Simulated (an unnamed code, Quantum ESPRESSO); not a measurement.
# Pt(100), 5 layers, one monolayer of Zn on bridge sites: vacuum level and surface dipole, part 4 of 6

Wanted: work functions and the surface dipole of Pt(100), 5 layers, one monolayer of Zn on bridge sites at several levels, with their cost.

Quantum ESPRESSO 7.5; plane-wave DFT, PBE, GBRV ultrasoft pseudopotentials; geometry and cross-check by the unnamed code with PAW datasets.

So far. Step 6 (SCF with pw.x: open boundaries by the effective …): The run needed 19 iterations to bring the estimated error under 1e-07 Ry; the largest force on any atom, held or free, is 0.34 eV/Å.

## (7) Ground state: vdW-DF-cx, GBRV ultrasoft

The geometry stays; functional or pseudopotentials change.

Level of this step: plane-wave DFT, vdW-DF-cx, GBRV ultrasoft pseudopotentials made under PBE (Quantum ESPRESSO 7.5). input_dft overrides the functional of the files.

Contents of gbrv-vdw-df-cx.in:

```
&control
  prefix = 'gbrv-vdw-df-cx'
  outdir = './out'
  pseudo_dir = './pseudo'
  calculation = 'scf'
  tprnfor = .true.
/
&system
  ibrav = 0
  nat = 6
  ntyp = 2
  ecutwfc = 40
  ecutrho = 200
  input_dft = 'vdw-df-cx'
  occupations = 'smearing'
  smearing = 'mv'
  degauss = 0.02
  assume_isolated = 'esm'
  esm_bc = 'bc1'
/
&electrons
  conv_thr = 1e-07
  mixing_beta = 0.4
  electron_maxstep = 120
  mixing_mode = 'local-TF'
/
ATOMIC_SPECIES
  Pt  195.0840  pt_pbe_v1.4.uspp.F.UPF
  Zn  65.3800  zn_pbe_v1.uspp.F.UPF
CELL_PARAMETERS angstrom
  2.77185858230000 0.00000000000000 0.00000000000000
  0.00000000000000 2.77185858230000 0.00000000000000
  0.00000000000000 0.00000000000000 26.84000000000000
ATOMIC_POSITIONS crystal
  Pt  0.000000000000 0.000000000000 -0.189293386963
  Pt  0.500000000000 0.500000000000 -0.116268051663
  Pt  0.000000000000 0.000000000000 -0.043242716363
  Pt  0.500000000000 0.500000000000 0.032089815476
  Pt  0.000000000000 0.000000000000 0.108614788917
  Zn  0.500000000000 0.000000000000 0.189293386963
K_POINTS automatic
  10 10 1 0 0 0
```

Launch:

```bash
$ OMP_NUM_THREADS=1 mpirun -n 4 pw.x -nk 4 -in gbrv-vdw-df-cx.in > gbrv-vdw-df-cx.out
```

The program printed:

```text
[banner, memory and clock lines left out]
Program PWSCF v.7.5 starts
[citation notice left out]

[...]
Message from routine setup:
[...]
bravais-lattice index     =            0
     lattice parameter (alat)  =       5.2381  a.u.
     unit-cell volume          =    1391.6219 (a.u.)^3
     number of atoms/cell      =            6
     number of atomic types    =            2
     number of electrons       =       100.00
     number of Kohn-Sham states=           60
     kinetic-energy cutoff     =      40.0000  Ry
     charge density cutoff     =     200.0000  Ry
     scf convergence threshold =      1.0E-07
     mixing beta               =       0.4000
     number of iterations used =            8  local-TF  mixing
     Exchange-correlation= VDW-DF-CX
                           (   1   4  27   0   1   0   0)

     Effective Screening Medium Method
     Boundary Conditions: Vacuum-Slab-Vacuum
     total charge in unit cell        =   0.0000
     grid points for fit at edges     =        4

[...]
PseudoPot. # 1 for Pt read from file:
     ./pseudo/pt_pbe_v1.4.uspp.F.UPF
     Pseudo is Ultrasoft + core correction, Zval = 16.0
     Generated by new atomic code, or converted to UPF format
     Using radial grid of  985 points,  6 beta functions with:
                l(1) =   0
                l(2) =   0
                l(3) =   1
                l(4) =   1
                l(5) =   2
                l(6) =   2
     Q(r) pseudized with  8 coefficients,  rinner =    1.300   1.300   1.300
                                                       1.300   1.300

     PseudoPot. # 2 for Zn read from file:
     ./pseudo/zn_pbe_v1.uspp.F.UPF
     Pseudo is Ultrasoft, Zval = 20.0
     Generated by new atomic code, or converted to UPF format
     Using radial grid of  943 points,  6 beta functions with:
                l(1) =   0
                l(2) =   0
                l(3) =   1
                l(4) =   1
                l(5) =   2
                l(6) =   2
     Q(r) pseudized with  8 coefficients,  rinner =    1.100   1.100   1.100
                                                       1.100   1.100

     atomic species   valence    mass     pseudopotential
     Pt               16.00   195.08400     Pt( 1.00)
     Zn               20.00    65.38000     Zn( 1.00)

      4 Sym. Ops. (no inversion) found

[...]
number of k points=    36  Marzari-Vanderbilt smearing, width (Ry)=  0.0200
[...]
Dense  grid:    66601 G-vectors     FFT dimensions: (  24,  24, 240)

     Smooth grid:    47617 G-vectors     FFT dimensions: (  24,  24, 216)

     Initial potential from superposition of free atoms

     starting charge      97.4998, renormalised to     100.0000

     negative rho (up, down):  9.597E-01 0.000E+00

     %%%%%%%%%%%%%%%%%%%%%%%%%%%%%%%%%%%%%%%%%%%%%%%%%%%%%%%%%%%%%%%%%%%%%%%%
     %                                                                      %
     % You are using vdW-DF, which was implemented by the Thonhauser group. %
     % possible and the two reviews that describe the various versions:     %
     %                                                                      %
     %                                                                      %
     % If you are calculating stress with vdW-DF, please also cite:         %
     %                                                                      %
     %                                                                      %
     %%%%%%%%%%%%%%%%%%%%%%%%%%%%%%%%%%%%%%%%%%%%%%%%%%%%%%%%%%%%%%%%%%%%%%%%

     %%%%%%%%%%%%%%%%%%%%%%%%%%%%%%%%%%%%%%%%%%%%%%%%%%%%%%%%%%%%%%%%%%%%%%%%
     %                                                                      %
     %  vdW-DF NEWS:                                                        %
     %                                                                      %
     %  * vdW-DF3 is now available. DOI: 10.1021/acs.jctc.0c00471           %
     %    use with input_dft = 'vdW-DF3-opt1' or 'vdW-DF3-opt2'             %
     %                                                                      %
     %  * Unscreened and range-separated hybrid vdW-DF-cx functionals       %
     %    DOI: 10.1063/1.4986522 and 10.1088/1361-648X/ac2ad2               %
     %    use with input_dft = 'vdW-DF-cx0'    and 'vdW-DF-ahcx'            %
     %  * Unscreened and range-separated hybrid vdW-DF2-b86r functionals    %
     %    DOI: 10.1063/1.4986522 and DOI: 10.1103/PhysRevX.12.041003        %
     %    use with input_dft = 'vdW-DF2-br0' and 'vdW-DF2-ahbr'             %
     %                                                                      %
     %%%%%%%%%%%%%%%%%%%%%%%%%%%%%%%%%%%%%%%%%%%%%%%%%%%%%%%%%%%%%%%%%%%%%%%%

     Starting wfcs are   73 randomized atomic wfcs

     Self-consistent Calculation

     iteration #  1     ecut=    40.00 Ry     beta= 0.40
     Davidson diagonalization with overlap
     c_bands:  4 eigenvalues not converged
     ethr =  1.00E-02,  avg # of iterations = 29.0

     negative rho (up, down):  1.738E+00 0.000E+00

     total energy              =   -1131.06621062 Ry
     estimated scf accuracy    <    3199.57021599 Ry

     iteration #  2     ecut=    40.00 Ry     beta= 0.40
[...]
c_bands:  1 eigenvalues not converged
     c_bands:  2 eigenvalues not converged
[...]
negative rho (up, down):  1.535E+00 0.000E+00

[...]
total energy              =    -832.06369500 Ry
     estimated scf accuracy    <   18978.46128771 Ry

     iteration #  3     ecut=    40.00 Ry     beta= 0.40
[...]
c_bands:  5 eigenvalues not converged
     c_bands:  2 eigenvalues not converged
     c_bands:  3 eigenvalues not converged
     c_bands:  5 eigenvalues not converged
     c_bands:  3 eigenvalues not converged
[...]
negative rho (up, down):  2.248E+00 0.000E+00

[...]
total energy              =   -1551.69934558 Ry
     estimated scf accuracy    <    1571.93540983 Ry

     iteration #  4     ecut=    40.00 Ry     beta= 0.40
[...]
c_bands:  1 eigenvalues not converged
[...]
negative rho (up, down):  3.027E+00 0.000E+00

[...]
total energy              =   -1480.71933188 Ry
     estimated scf accuracy    <    2296.41021684 Ry

     iteration #  5     ecut=    40.00 Ry     beta= 0.40
[...]
c_bands:  2 eigenvalues not converged
     c_bands:  2 eigenvalues not converged
     c_bands:  5 eigenvalues not converged
     c_bands:  2 eigenvalues not converged
[...]
negative rho (up, down):  1.650E+00 0.000E+00

[...]
total energy              =   -1529.95592659 Ry
     estimated scf accuracy    <     221.07179631 Ry

     iteration #  6     ecut=    40.00 Ry     beta= 0.40
[...]
c_bands:  4 eigenvalues not converged
     c_bands:  5 eigenvalues not converged
     c_bands:  2 eigenvalues not converged
[...]
negative rho (up, down):  1.681E+00 0.000E+00

[...]
total energy              =   -1579.43927911 Ry
     estimated scf accuracy    <    2419.93051599 Ry

[...]
iteration #103     ecut=    40.00 Ry     beta= 0.40
[...]
negative rho (up, down):  9.003E-01 0.000E+00

[...]
total energy              =   -1512.90225732 Ry
     estimated scf accuracy    <       0.00000073 Ry

     iteration #104     ecut=    40.00 Ry     beta= 0.40
[...]
negative rho (up, down):  9.003E-01 0.000E+00

[...]
total energy              =   -1512.90229327 Ry
     estimated scf accuracy    <       0.00000024 Ry

     iteration #105     ecut=    40.00 Ry     beta= 0.40
[...]
negative rho (up, down):  9.003E-01 0.000E+00

[...]
total energy              =   -1512.90231990 Ry
     estimated scf accuracy    <       0.00000010 Ry

     iteration #106     ecut=    40.00 Ry     beta= 0.40
[...]
negative rho (up, down):  9.003E-01 0.000E+00

[...]
End of self-consistent calculation

          k = 0.0000 0.0000 0.0000 (  6007 PWs)   bands (ev):

  -131.0487 -85.2818 -85.2444 -85.2390 -58.1286 -57.9209 -57.8863 -57.8862
   -57.7924 -57.7910 -57.7382 -57.6484 -57.6391 -57.5149 -57.4301 -57.3801
   -57.2240 -57.2218 -57.1433 -14.8668 -13.8611 -12.7948 -12.6680 -12.5358
   -12.0211 -11.9910 -11.9327 -11.7830 -11.5891 -11.5598 -10.9623 -10.7855
   -10.2333  -9.5888  -9.1854  -8.6658  -8.6653  -7.9084  -7.8589  -7.8458
    -7.6653  -7.0928  -6.8967  -6.8591  -6.8585  -6.6467  -6.1771  -5.8233
    -5.7889  -5.7562  -5.3530  -5.3009  -5.1736  -5.0365  -5.0272  -3.7474
    -2.1329  -1.1882  -0.4585   0.6014

          k = 0.0000 0.1000 0.0000 (  5981 PWs)   bands (ev):

  -131.0487 -85.2829 -85.2444 -85.2390 -58.1228 -57.9482 -57.8831 -57.8818
   -57.8208 -57.7918 -57.7339 -57.6717 -57.6374 -57.5137 -57.4287 -57.4030
   -57.2452 -57.2224 -57.1412 -14.6106 -13.6447 -12.7040 -12.5702 -12.4503
   -11.9871 -11.9770 -11.8371 -11.8071 -11.4121 -11.3775 -10.7685 -10.6431
   -10.1200  -9.5095  -9.0632  -8.7533  -8.6075  -8.3902  -7.9232  -7.9029
    -7.5380  -7.2818  -7.1255  -7.0552  -6.6919  -6.3961  -6.2930  -6.2735
    -6.1184  -5.6291  -5.5866  -5.5216  -5.3063  -4.9770  -4.3405  -2.7081
    -1.9156  -0.9912  -0.2331   0.7732

[...]
the Fermi energy is    -5.2571 ev

!    total energy              =   -1512.90232052 Ry
     estimated scf accuracy    <       0.00000007 Ry
     smearing contrib. (-TS)   =      -0.00005305 Ry
     internal energy E=F+TS    =   -1512.90226748 Ry

     The total energy is F=E-TS. E is the sum of the following terms:
     one-electron contribution =   35051.25656126 Ry
     hartree contribution      =  -17540.00364646 Ry
     xc contribution           =    -324.30548798 Ry
     ewald contribution        =  -18699.84969429 Ry

     convergence has been achieved in 106 iterations

     negative rho (up, down):  9.003E-01 0.000E+00

     Forces acting on atoms (cartesian axes, Ry/au):

     atom    1 type  1   force =     0.00000000    0.00000000    0.01245993
     atom    2 type  1   force =     0.00000000    0.00000000   -0.00702669
     atom    3 type  1   force =     0.00000000    0.00000000    0.01258753
     atom    4 type  1   force =     0.00000000    0.00000000   -0.00265378
     atom    5 type  1   force =     0.00000000    0.00000000   -0.00398486
     atom    6 type  2   force =     0.00000000    0.00000000   -0.01084284

     Total force =     0.022440     Total SCF correction =     0.002964
     SCF correction compared to forces is large: reduce conv_thr to get better values

[...]
```

Numbers from this step:

| Item | Value |
| --- | --- |
| free energy | -20584.0847 eV |
| Fermi energy | -5.257 eV |
| vacuum line at the lower end of the cell, over the Fermi level | 5.872 eV |
| vacuum line at the upper end of the cell, over the Fermi level | 4.642 eV |

Electrostatic potential energy of an electron; zero at the Fermi level. Potential energy, planar mean against z:

| z (Å) | potential energy, planar mean (eV) |
| --- | --- |
| -13.0 | 5.87 |
| -12.5 | 5.87 |
| -12.0 | 5.87 |
| -11.5 | 5.87 |
| -11.0 | 5.87 |
| -10.5 | 5.87 |
| -10.0 | 5.87 |
| -9.5 | 5.87 |
| -9.0 | 5.87 |
| -8.5 | 5.87 |
| -8.0 | 5.85 |
| -7.5 | 5.79 |
| -7.0 | 5.55 |
| -6.5 | 4.60 |
| -6.0 | 0.694 |
| -5.5 | -13.9 |
| -5.0 | -20.5 |
| -4.5 | -9.24 |
| -4.0 | -2.80 |
| -3.5 | -16.0 |
| -3.0 | -20.6 |
| -2.5 | -8.50 |
| -2.0 | -3.37 |
| -1.5 | -17.0 |
| -1.0 | -20.2 |
| -0.5 | -6.95 |
| 0.0 | -2.53 |
| 0.5 | -16.1 |
| 1.0 | -20.4 |
| 1.5 | -7.46 |
| 2.0 | -1.76 |
| 2.5 | -14.5 |
| 3.0 | -20.6 |
| 3.5 | -8.70 |
| 4.0 | 0.431 |
| 4.5 | -4.09 |
| 5.0 | -11.1 |
| 5.5 | -7.34 |
| 6.0 | 0.743 |
| 6.5 | 3.44 |
| 7.0 | 4.26 |
| 7.5 | 4.52 |
| 8.0 | 4.60 |
| 8.5 | 4.63 |
| 9.0 | 4.64 |
| 9.5 | 4.64 |
| 10.0 | 4.64 |
| 10.5 | 4.64 |
| 11.0 | 4.64 |
| 11.5 | 4.64 |
| 12.0 | 4.64 |
| 12.5 | 4.64 |
| 13.0 | 4.64 |

The upper face goes from 4.488 eV (PBE, GBRV) to 4.642 eV, a change of +0.153 eV.

(Continued in part 5 of 6.)

[Logs are printed without paths, hosts, clocks, repeated set-up lines and the standing remarks that a program may print on its own settings, such as how far it seeks lower states.]

[Hosts, paths, dates, database ids (printed as entryN), source tags and the programs' standing remarks are cut or masked in the printed files.]

[Maps of the electrostatic potential energy from the unnamed code leave out the sawtooth potential of an applied field or a dipole correction, so their vacuum need not be flat; planar profiles and work functions include it.]
